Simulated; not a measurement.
# Angle-resolved view of bilayer T-NbTe2, part 2 of 3

Aim: the bands that angle-resolved photoemission would see on bilayer T-NbTe2, and the vacuum level. The plain 1×1 cell leaves out the charge-density wave that the real sheet forms. Spin–orbit coupling is left out of the bands unless a step names it.

DFT, LDA, plane-wave PAW, default files, scalar-relativistic.

So far. Step 2 (The crystal that the slab is cut from): At this lattice the functional leaves a pressure of -5.0 GPa, which narrows the bands against the functional's own equilibrium. At the Fermi level the DOS is 2.32 states/eV a cell, and on the broadened curves Nb 4d holds 69 % of the total there. Step 3 (Relaxing the atoms): Moves this large partly reflect the lattice, which isn't this functional's own: the parent crystal stands at -5.0 GPa.

## (4) Bands by layer

The main run: bands along the zone's path, each state's share in the top and middle regions, the DOS and the planar potential.

Input file input.yaml:

```yaml
crystal:
  lattice:
    - [3.7204640794, 3.0e-10, 0.0]
    - [-1.86023204, 3.2220164065, 0.0]
    - [0.0, 0.0, 25.7848436703]
  atoms:
    - { symbol: Te, position: [0.3333333333, 0.6666666667, 0.6882023776] }
    - { symbol: Nb, position: [0.0, 0.0, 0.6192983146] }
    - { symbol: Te, position: [0.6666666667, 0.3333333333, 0.5518323159] }
    - { symbol: Te, position: [0.3333333333, 0.6666666667, 0.4481676841] }
    - { symbol: Nb, position: [0.0, 0.0, 0.3807016854] }
    - { symbol: Te, position: [0.6666666667, 0.3333333333, 0.3117976224] }
kpoints:
  mp_grid: { grid: [12, 12, 1] }
scf:
  occupations: { method: fermi_dirac, width: 0.05 }
  n_extra_bands: 10
hamiltonian:
  xc: lda
  pseudopotentials: { kind: paw }
output:
  forces: true
  write_potential: true
  volumetric_format: []
  efg: { contact_densities: true }
  dos:
    projected: true
    de: 0.05
    e_range: [-30, 12]
    method: { smearing: { sigma: 0.15, scheme: gaussian } }
  eigenstates:
    kpoints:
      - [0.33333333, 0.33333333, 0.0]
      - [0.31666667, 0.31666667, 0.0]
      - [0.3, 0.3, 0.0]
      - [0.28333333, 0.28333333, 0.0]
      - [0.26666667, 0.26666667, 0.0]
      - [0.25, 0.25, 0.0]
      # [... 40 more points ...]
      - [0.36666667, 0.26666667, 0.0]
      - [0.35, 0.3, 0.0]
    e_range: [-8.0, 4.0]
    unfold:
      supercell_matrix: [[1, 0, 0], [0, 1, 0], [0, 0, 1]]
      layers:
        axis: 3
        edges: [0.156668, 0.414434, 0.414534, 0.585465, 0.585565, 0.843332]
```

On the command line:

```sh
$ dft run input.yaml --threads 4 --pin off --max-ram 12288MiB --backend cpu --events-out ev --progress --plain --runs-dir out
```

Numbers of over 12 decimals in the logs are rounded to 6 here.

Output:

```text
[...]
Crystal: 6 atoms, lattice volume = 309.093 Å³
Basis set: ecut = 420 eV, 6039 PW (Γ)
Bands: 55, of which v1, the nominal top of the filled ones, is band 45 counted from 1 (44 counted from 0)
Symmetry: 12 space group operations
[...]
k-points: 19 of 144
[...]
SCF iter   1: F=—  HF=-36196.284899 eV  |F-HF|=—  |Δ(HF+E_count)|=         —  Δρ=4.26e-3  dr2=5.53e-2  ethr=1.77e-3  ⟨swp⟩=9.5  Hψ=4470  notcnv=0  defer=10
[...]
SCF iter   7: F=-36196.274280 eV  HF=-36196.274280 eV  |F-HF|=4.66e-10  |Δ(HF+E_count)|=   2.55e-7  Δρ=2.14e-6  dr2=2.13e-8  ethr=1.11e-10  ⟨swp⟩=19.8  Hψ=7965  notcnv=0
SCF 1 converged in 7 iterations: F = -36196.274280 eV  dr2 = 2.13e-8
[...]
SCF converged after 7 iterations
Free energy (F): -36196.274280 eV
[...]
Internal energy: -36196.234395 eV  (E = F + TS)
E sigma→0 (E₀):  -36196.254338 eV
Entropy (-TS):   -0.039885 eV (-6.647 meV/atom)
Fermi energy:    3.564984 eV
[...]
--- Forces (eV/Å), atoms counted from 1 ---
  atom   1  Te     0.00000000     0.00000000     0.13809042
  atom   2  Nb     0.00000000    -0.00000000     0.10548727
  atom   3  Te    -0.00000000    -0.00000000     0.03939724
  atom   4  Te     0.00000000     0.00000000    -0.03939724
  atom   5  Nb     0.00000000     0.00000000    -0.10548727
  atom   6  Te    -0.00000000    -0.00000000    -0.13809042
  max |Σ_I F_I| component: 0.00e0 eV/Å
[...]
atom   1  Te V_zz =   -18.400897   η = 0.0000   by run symmetry: allowed
            electrostatic potential = -8641.844336 V   contact ρ = 1462961.689000 e/Å³
  atom   2  Nb V_zz =    -9.346616   η = 0.0000   by run symmetry: allowed
            electrostatic potential = -6128.984373 V   contact ρ = 538563.450376 e/Å³
  atom   3  Te V_zz =    -5.485106   η = 0.0000   by run symmetry: allowed
            electrostatic potential = -8641.606143 V   contact ρ = 1462960.966467 e/Å³
  atom   4  Te V_zz =    -5.485106   η = 0.0000   by run symmetry: allowed
            electrostatic potential = -8641.606143 V   contact ρ = 1462960.966467 e/Å³
  atom   5  Nb V_zz =    -9.346616   η = 0.0000   by run symmetry: allowed
            electrostatic potential = -6128.984373 V   contact ρ = 538563.450376 e/Å³
  atom   6  Te V_zz =   -18.400897   η = 0.0000   by run symmetry: allowed
            electrostatic potential = -8641.844336 V   contact ρ = 1462961.689000 e/Å³
--- Band table (eV; the first three rows and the last of 19) ---
  k-point 0: bands = [... 41 lower, 3.4818, 3.4818, 3.5010, 3.5010, 4.0972, 4.0972, 4.4416, 4.4416, ... 6 higher]
  k-point 1: bands = [... 41 lower, 3.0445, 3.1280, 3.2478, 3.4279, 3.8241, 4.3995, 4.4195, 4.6733, ... 6 higher]
  k-point 2: bands = [... 41 lower, 2.6788, 2.8131, 2.8685, 3.2979, 3.6388, 4.4570, 4.6860, 4.9781, ... 6 higher]
  k-point 18: bands = [... 41 lower, 1.0147, 1.1161, 1.1161, 4.4238, 4.4238, 4.5059, 4.5182, 4.9567, ... 6 higher]
```

Run time: 7.1 s. Hardware: 4 threads of Intel Xeon 6975P-C (Granite Rapids), shared host; peak memory 1 GiB.

Numbers from this step:

```yaml
free_energy: -36196.2743 eV
energy_at_zero_smearing: -36196.2543 eV
smearing_term_ts: 0.03988 eV
share_of_occupied_states_in_no_projected_shell: 0.0097 of the occupied states in the window
dos_at_the_fermi_level: 4.666 states/eV/cell
```

A(k,E), total over k along the path and E. Zero: Fermi level.

Ten even steps from '0' (0.0 eV⁻¹) to '9' (7.3 eV⁻¹), each cell a mean:
```
232001234442124543234444443342
222334442200000222210000023322
001122221000000000001122211000
344444212221012344445444456543
864333456655555544443333333468
345542111125653110000000002332
000023443346974322100000132100
000000012366367543433333310000
000000223552224456665555100000
000014335510001432233333530000
012432564222122242321000144310
875456434457985455455544435578
456864343232123323333455677654
123333422200000222432222223321
543344432210001123333222211245
443332100011111000122222233344
444432221000000012223210001344
000000001121112210000333343200
000000000000000000000001100000
000000000000000000000000000000
000000000000000000000000000000
000000000000000000000000000000
```
Columns: k along the path (Å⁻¹) from 0 to 2.66; rows upwards: E (eV) from -7.7 to 3.28.

A(k,E), top over k along the path and E. Zero: Fermi level.

Values in eV⁻¹, 12 rows by 16 columns, each cell a mean:
```
0.92 0.56 0.55 0.97 1.05 0.75 0.29 0.56 0.98 0.84 0.77 0.71 0.69 0.87 1.04 0.96
0.45 1.01 1.11 0.73 0.52 0.33 0.10 0.20 0.48 0.67 0.66 0.85 0.99 0.99 0.78 0.42
2.18 1.51 1.02 1.10 1.14 1.11 1.09 1.12 1.10 1.08 1.12 1.02 0.95 0.97 1.39 2.14
0.20 0.52 0.85 0.88 0.85 1.08 2.20 1.58 0.80 0.46 0.22 0.14 0.15 0.59 0.62 0.25
0.06 0.07 0.11 0.45 0.93 1.54 0.73 1.22 1.42 1.45 1.44 1.29 1.19 0.30 0.08 0.06
0.18 0.47 0.75 1.16 1.26 0.64 0.36 0.50 0.93 0.67 0.58 0.57 0.62 1.04 0.56 0.19
1.71 1.69 1.59 1.01 0.97 1.21 1.62 1.41 1.04 1.10 1.08 1.25 1.22 1.30 1.67 1.70
0.91 0.82 0.99 1.23 0.80 0.35 0.11 0.19 0.61 1.04 1.07 0.70 0.59 0.53 0.67 0.91
1.13 0.93 0.69 0.39 0.28 0.40 0.42 0.41 0.33 0.33 0.56 0.63 0.68 0.71 0.79 1.10
0.12 0.16 0.08 0.11 0.25 0.30 0.30 0.30 0.29 0.20 0.17 0.40 0.44 0.44 0.37 0.14
0.02 0.02 0.02 0.02 0.02 0.03 0.04 0.03 0.02 0.02 0.02 0.03 0.05 0.04 0.03 0.02
0.01 0.01 0.01 0.01 0.01 0.01 0.01 0.01 0.01 0.01 0.01 0.01 0.01 0.01 0.01 0.01
```
Columns: k along the path (Å⁻¹) from 0 to 2.66; rows upwards: E (eV) from -7.7 to 3.28.

A(k,E), middle over k along the path and E. Zero: Fermi level.

Ten even steps from '0' (0.01 eV⁻¹) to '9' (2.40 eV⁻¹), each cell a mean:
```
121001124332113443223333333221
111223432100000121110000012211
000111111000000000000000000000
111111111221012332222110011111
322111234556765433221000000123
112221100126863100000000001111
000011122224443322100000121000
000000001244135322333344310000
000000122441113344444444100000
000023335510001432122222420000
012431454221112242320000133210
875346544445764356455433334578
344665343221012223434566675443
113432221100000111211222235521
233223421000000012321111111332
653344100000000000231111122356
998853331000000012357310001589
000000001222222210001565666410
000000000000000000000012210000
000000000000000000000000000000
000000000000000000000000000000
000000000000000000000000000000
```
Columns: k along the path (Å⁻¹) from 0 to 2.66; rows upwards: E (eV) from -7.7 to 3.28.

Peaks of A(k,E) at the labelled points: for each region the eleven nearest the zero at most, each over 6 % of that point's highest, and the highest may be left out; weight and spread sum the levels within three half widths or 0.3 eV, so near peaks share levels. Peaks of the spectral function, the first 40 of 78 rows:

```csv
point,weight on,E (eV),A (1/eV),weight near the peak,rms spread of levels (eV)
K,total,-4.78,9.61,3,0.012
K,total,-4.12,9.783,3,0.01
K,total,-3.22,3.751,1,0
K,total,-2.68,8.5,5,0.113
K,total,-2.48,9.153,5,0.113
K,total,0.9,10.95,4,0.044
K,total,1.4,6.891,2,0
K,total,2.8,6.514,2,0
K,top,-4.78,1.38,0.407,0.012
K,top,-4.12,4.221,1.317,0.009
K,top,-3.22,1.458,0.396,0
K,top,-2.68,2.819,1.704,0.116
K,top,-2.46,3.268,1.704,0.116
K,top,0.9,4.793,1.754,0.044
K,top,1.38,2.95,0.855,0
K,top,2.8,2.757,0.847,0
K,middle,-4.78,6.843,2.184,0.012
K,middle,-4.14,1.349,0.366,0.006
K,middle,-3.22,0.835,0.207,0
K,middle,-2.68,2.858,1.59,0.103
K,middle,-2.54,2.996,1.59,0.103
K,middle,0.88,1.368,0.489,0.043
K,middle,1.4,0.989,0.29,0
K,middle,2.8,0.997,0.304,0
Γ,total,-5.66,3.208,1,0
Γ,total,-4.36,3.249,1,0
Γ,total,-2.44,14.16,5,0.036
Γ,total,-0.92,3.536,1,0
Γ,total,-0.08,15.51,5,0.023
Γ,total,0.54,7.413,2,0
Γ,total,0.88,7.929,3,0.078
Γ,top,-5.66,0.978,0.304,0
Γ,top,-4.36,1.378,0.426,0
Γ,top,-2.44,5.357,1.894,0.036
Γ,top,-0.92,1.43,0.406,0
Γ,top,-0.08,6.618,2.142,0.023
Γ,top,0.54,2.004,0.516,0
Γ,top,0.88,2.284,0.824,0.075
Γ,middle,-5.66,1.249,0.392,0
Γ,middle,-4.36,0.493,0.148,0
```

The DOS has structure finer than the step of the table below, so its rows give means over 1 eV, whole bins alone (the curve runs from -15.0 to 3.62 eV). Peaks (eV: height): total -11.0: 7.72, -2.9: 9.53, -2.4: 8.56, 1.3: 9.23; Te 5p -4.1: 3.93, -2.9: 5.65, -2.4: 4.81, -1.6: 4.13; Nb 4d -2.9: 3.38, 0.0: 3.17, 1.3: 6.70, 3.1: 2.67; Te 5s -11.0: 6.42; Nb 5s -12.2: 0.359, -11.8: 0.365, 1.6: 0.281, 3.1: 0.338.

* holds the states left over by the projection beside any projected weight of its own. The DOS by E, zero at the Fermi level; means over each step; values in states/eV/cell:

```csv
E (eV),total,Te 5p,Nb 4d,Te 5s,Nb 5s,Nb 5p*,Te 4d
-14,1.3e-5,0,0,8.4e-6,4.1e-6,0,0
-13,0.419,0.0183,0.00575,0.285,0.108,0.00141,1.2e-5
-12,2.02,0.0957,0.0919,1.52,0.306,0.0116,1.6e-4
-11,5.49,0.135,0.518,4.61,0.188,0.0385,3.7e-4
-10,0.0689,8.3e-4,0.00588,0.0612,4.5e-4,5.4e-4,3.6e-6
-9,0,0,0,0,0,0,0
-8,0,0,0,0,0,0,0
-7,0,0,0,0,0,0,0
-6,0.412,0.286,0.0761,0.00751,0.0394,0.00277,1.1e-4
-5,3.36,2.42,0.627,0.0696,0.209,0.0321,9.8e-4
-4,4.21,2.88,0.938,0.145,0.180,0.0611,0.00162
-3,6.92,4.16,2.35,0.197,0.0949,0.115,0.00375
-2,5.97,3.76,1.88,0.170,0.0431,0.110,0.00311
-1,3.28,1.96,1.18,0.0583,0.0171,0.0677,0.00145
0,3.40,0.980,2.27,0.0482,0.0263,0.0714,0.00202
1,5.70,1.73,3.76,0.0499,0.0657,0.0977,0.00144
2,3.41,0.825,2.33,0.0555,0.104,0.0956,9.6e-4
3,4.69,1.84,2.07,0.172,0.153,0.459,0.00324
```

Sums over each group's atoms; a table of it gives point samples, which can step over narrow peaks. Table of DOS of the group by E, zero at the Fermi level; 7 of 13 lines; values in states/eV:

```csv
E (eV),other layers: Te 5p,layer 2: Nb 4d,other layers: Nb 4d,layer 1: Te 5p,layer 3: Te 5p,other layers: Te 5s,layer 1: Te 5s
-14,0,0,0,0,0,0,0
-13,0.00863,0.00201,0.00201,8.2e-4,0.00781,0.165,0.00964
-12,0.0453,0.0309,0.0309,0.00823,0.0371,0.653,0.218
-11,0.0842,0.387,0.387,0.0411,0.0430,3.04,1.58
-10,0,0,0,0,0,8.1e-6,7.5e-6
-9,0,0,0,0,0,0,0
-8,0,0,0,0,0,0,0
-7,0,0,0,0,0,0,0
-6,0.0112,0.00293,0.00293,0.00167,0.00952,1.8e-4,1.1e-4
-5,1.53,0.422,0.422,0.171,1.35,0.0400,0.0226
-4,1.68,0.541,0.541,1.16,0.523,0.0909,0.0415
-3,2.56,1.46,1.46,1.22,1.34,0.122,0.0612
-2,1.51,0.642,0.642,0.851,0.662,0.0689,0.0353
-1,0.928,0.595,0.595,0.561,0.367,0.0203,0.0101
0,0.577,1.46,1.46,0.276,0.302,0.0337,0.00761
1,1.07,1.87,1.87,0.570,0.496,0.0334,0.00967
2,0.195,0.551,0.551,0.118,0.0777,0.00801,0.00406
3,0.981,1.08,1.08,0.517,0.463,0.0875,0.0470
```

This run's widths, added to any smearing of the DOS itself: Gaussian 0.3 eV, Lorentzian 0.05 eV plus 0.08 an eV of depth. Table of intensity by binding energy, zero at the Fermi level; values in % of the maximum within 13 eV:

```csv
binding energy (eV),21.2 eV,150 eV,1486.7 eV,5414.7 eV,9251.7 eV
-1,1.28,1.39,1.38,1.37,1.07
0,44.3,42.2,31.5,19.5,13.2
1,46.8,46.5,45.8,41.9,30.9
2,66.7,67.8,71.5,70.3,52.9
3,92.3,92.8,94.9,90.4,67.8
4,47.2,50.2,56.8,60.5,46.4
5,32.2,32.9,41.6,45.9,35.3
6,6.34,7.06,8.67,9.89,7.87
7,1.64,2.61,2.99,3.90,3.43
8,0.978,2.62,2.88,4.29,4.07
9,0.943,4.46,4.79,7.74,7.61
10,2.15,14.7,15.5,25.9,25.8
11,6.99,55.1,58.8,99.1,99.1
12,-,27.1,30.7,52.6,52.5
13,-,8.87,10.5,18.1,18.0
14,-,3.06,3.51,5.96,5.93
```

Maxima picked by a test of local sharpness, so broad peaks and shoulders can be missing; peaks within 0.45 eV of a curve's cut are left out. Valence peaks, by row:

```csv
photon energy (eV),binding energy (eV),height (% of the maximum within 13 eV),main shell,its share (%)
21.2,2.75,100,Nb 4d,68.21
21.2,2.55,99.84,Nb 4d,69.24
21.2,1.65,63.71,Nb 4d,59.2
21.2,0.8,49.18,Nb 4d,72.05
21.2,0.2,68.39,Nb 4d,87.67
150,11.05,55.47,Te 5s,83.33
150,2.75,100,Nb 4d,62.83
150,2.55,99.6,Nb 4d,63.93
150,1.65,65.09,Nb 4d,53.38
150,0.8,48.35,Nb 4d,67.51
150,0.2,65.18,Nb 4d,84.73
1487,11.05,59.36,Te 5s,88.74
1487,4,56.96,Te 5p,69.15
1487,2.85,100,Te 5p,59.22
1487,1.65,70.68,Te 5p,66.68
1487,0.2,48.89,Nb 4d,65.51
5415,11.05,100,Te 5s,95.72
5415,4.05,60.81,Te 5p,82.83
5415,2.85,93.63,Te 5p,80.98
5415,1.65,71.22,Te 5p,84.51
5415,0.25,30.93,Te 5p,65.42
9252,11.05,100,Te 5s,96.95
9252,4.05,46.76,Te 5p,82.43
9252,2.85,69.96,Te 5p,82.99
9252,1.65,53.77,Te 5p,85.68
```

From the Fermi level. Table of planar mean, electrostatic potential by z:

z (Å), planar mean, electrostatic potential (eV) and a bar from the least value:
```
      0.0        4.9 ##############################
      0.5        4.9 ##############################
      1.0        4.9 ##############################
      1.5        4.9 ##############################
      2.0        4.9 ##############################
      2.5        4.9 ##############################
      3.0        4.9 ##############################
      3.5        4.9 ##############################
      4.0        4.9 ##############################
      4.5        4.9 ##############################
      5.0        4.9 ##############################
      5.5        4.9 ##############################
      6.0        4.7 ##############################
      6.5        4.1 #############################
      7.0        1.6 #########################
      7.5       -2.3 ##################
      8.0        0.6 #######################
      8.5       -3.1 #################
      9.0       -5.0 ##############
      9.5      -11.4 ####
     10.0      -13.0 #
     10.5       -6.5 ############
     11.0       -4.3 ###############
     11.5        0.3 ######################
     12.0       -2.2 ##################
     12.5       -0.2 ######################
     13.0        1.8 #########################
     13.5       -2.2 ###################
     14.0       -0.6 #####################
     14.5       -1.4 ####################
     15.0       -5.1 ##############
     15.5       -9.3 #######
     16.0      -13.7 
     16.5       -8.1 #########
     17.0       -4.6 ###############
     17.5       -0.9 #####################
     18.0       -0.5 #####################
     18.5       -1.6 ####################
     19.0        3.1 ###########################
     19.5        4.5 #############################
     20.0        4.8 ##############################
     20.5        4.9 ##############################
     21.0        4.9 ##############################
     21.5        4.9 ##############################
     22.0        4.9 ##############################
     22.5        4.9 ##############################
     23.0        4.9 ##############################
     23.5        4.9 ##############################
     24.0        4.9 ##############################
     24.5        4.9 ##############################
     25.0        4.9 ##############################
     25.5        4.9 ##############################
```

Shapes are the site's partial DOS without matrix elements, which overweights lines from ligand s bands. Intensity, Nb L-beta2 against emission energy less the core level's binding energy, zero at the Fermi level; read off at these points:

```csv
emission energy less the core level's binding energy (eV),"intensity, Nb L-beta2 (% of the unpolarised maximum)"
-14.50,2.59
-14.00,3.16
-13.50,3.98
-13.00,5.18
-12.50,6.89
-12.00,9.10
-11.50,11.2
-11.00,12.1
-10.50,11.2
-10.00,9.38
-9.50,8.00
-9.00,7.39
-8.50,7.46
-8.00,8.16
-7.50,9.55
-7.00,11.9
-6.50,15.8
-6.00,21.9
-5.50,30.5
-5.00,40.4
-4.50,51.2
-4.00,64.0
-3.50,79.5
-3.00,94.4
-2.58,99.9
-2.50,99.9
-2.00,93.7
-1.50,84.2
-1.00,77.5
-0.50,71.1
0.00,57.1
0.50,37.9
1.00,24.0
```

Window up to 3.6 eV. Shell moments, by row:

```csv
element,shell,occupied states an atom,centre of occupied part (eV),rms width of occupied part (eV),centre up to the window's top (eV),rms width up to the window's top (eV)
Te,5s,1.786,-10.5,2.525,-9.943,3.61
Te,5p,4.069,-3.089,1.732,-1.875,2.691
Nb,5s,0.5991,-7.979,4.038,-5.622,5.601
Nb,5p*,0.2405,-3.418,3.013,0.2538,3.551
Nb,4d,4.445,-2.971,2.634,-0.5717,3.034
```

Shapes are the site's partial DOS without matrix elements, which overweights lines from ligand s bands. Emission peaks, by row:

```csv
line,energy (eV),height (%)
Nb L-beta2,-11,12.13
Nb L-beta2,-2.55,100
```

Recipe: projected DOS times atomic cross section and asymmetry factor (unpolarised light, 54.7° from the beam), occupied states only, Fermi edge at 300 K, a Lorentzian width of 0.05 eV growing by 0.08 eV per eV of binding energy, and a resolution of 0.3 eV. Each atom is damped by exp[−depth/(λ cos θ)], θ = 45° from the normal, λ from the universal curve. Curves are cut 10 eV under the photon energy, above any shell that the free atom's threshold puts out of reach, or at the lower edge of the window: 11.2 eV at 21.2 eV, 15 eV at 150 eV, 15 eV at 1486.7 eV, 15 eV at 5414.7 eV and 15 eV at 9251.7 eV. A star in tables and legends marks shells that hold the states left over by the projection (1.0 % of the filled ones), a stand-in for orbitals that the files don't project on. Matrix elements of the solid and inelastic losses aren't modelled, nor non-dipole terms, which matter above 3 keV.

Share of each shell in the spectrum's area (%), by photon energy:

```csv
shell,21.2 eV,150 eV,1486.7 eV,5414.7 eV,9251.7 eV
Te 5s,0.2,24.5,26.9,42.0,50.0
Te 5p,34.3,27.5,45.8,50.4,45.4
Nb 5s,0.0,1.1,1.1,1.5,1.7
Nb 4d,65.4,46.8,25.8,5.9,2.7
```

Cross sections used, in Mb an electron:

```csv
shell,21.2 eV,150 eV,1486.7 eV,5414.7 eV,9251.7 eV
Te 5s,0.034,0.027,8.4e-4,7.4e-5,2.5e-5
Te 5p,1.4,0.013,6.2e-4,3.9e-5,9.8e-6
Nb 5s,0.024,0.0080,2.0e-4,1.6e-5,5.1e-6
Nb 4d,5.1,0.044,6.5e-4,8.3e-6,1.1e-6
```

(Part 2 of 3 ends here.)

[Logs are printed without paths, hosts, clocks, repeated set-up lines and the standing remarks that a program may print on its own settings, such as how far it seeks lower states.]

[Hosts, paths, dates, database ids (printed as entryN), source tags and the programs' standing remarks are cut or masked in the printed files.]

[Maps of the electrostatic potential energy from the program leave out the sawtooth potential of an applied field or a dipole correction, so their vacuum need not be flat; work functions include it.]
